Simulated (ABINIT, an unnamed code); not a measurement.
Planning a run of ABINIT 10.8.3.22 (patched build) on RbH (Fm-3m). The input:

```
acell 3*1.0 Angstrom
rprim 
  0.000000000000 3.018500000000 3.018500000000
  3.018500000000 0.000000000000 3.018500000000
  3.018500000000 3.018500000000 0.000000000000
ntypat 2
znucl 37 1
natom 2
typat 1 2
xred 
  0.000000000000 0.000000000000 0.000000000000
  0.500000000000 0.500000000000 0.500000000000
pp_dirpath "pseudos"
pseudos "Rb.upf, H.upf"
ecut 31
ngkpt 4 4 4
nshiftk 1
shiftk 0 0 0
kptopt 1
chksymbreak 0
iscf -2
irdden 1
istwfk *1
nband 141
nbdbuf 12
tolwfr 1e-09
nstep 60
prtvol 0
indata_prefix "in"
outdata_prefix "out"
tmpdata_prefix "tmp"
```

The database entry behind the starting cell differs from later determinations by our own check (0.1 to 0.3 % short, probably kX units), so it need not match the best structure at ambient conditions.

```sh
abinit run.abi > log
```

Q: Estimate wall time and host memory on 1 MPI rank of Arm Neoverse V1, shared host.

It took 99 s; on shared hardware allow 50 s to 3.3 min. Peak host memory was 0.12 GiB.

[Paths, hosts, dates, memory and timing lines, banners, echoed tables and standing remarks are left out of the program output.]

[Logs are printed without paths, hosts, clocks, repeated set-up lines and the standing remarks that a program may print on its own settings, such as how far it seeks lower states.]

[Runs of the session that timed out or met a known fault of the program may be left out.]

[Hosts, paths, dates, database ids (printed as entryN), source tags and the programs' standing remarks are cut or masked in the printed files.]

[G0W0 gaps are taken among the corrected bands and points alone; a level outside them can change the order at an edge.]

[Where the unnamed code stands beside ABINIT at settings called matched, ABINIT's density can come from a denser mesh and the files from another edition; pairs whose starting gaps differed by over 0.03 eV were left out, so agreement reads better than it is.]
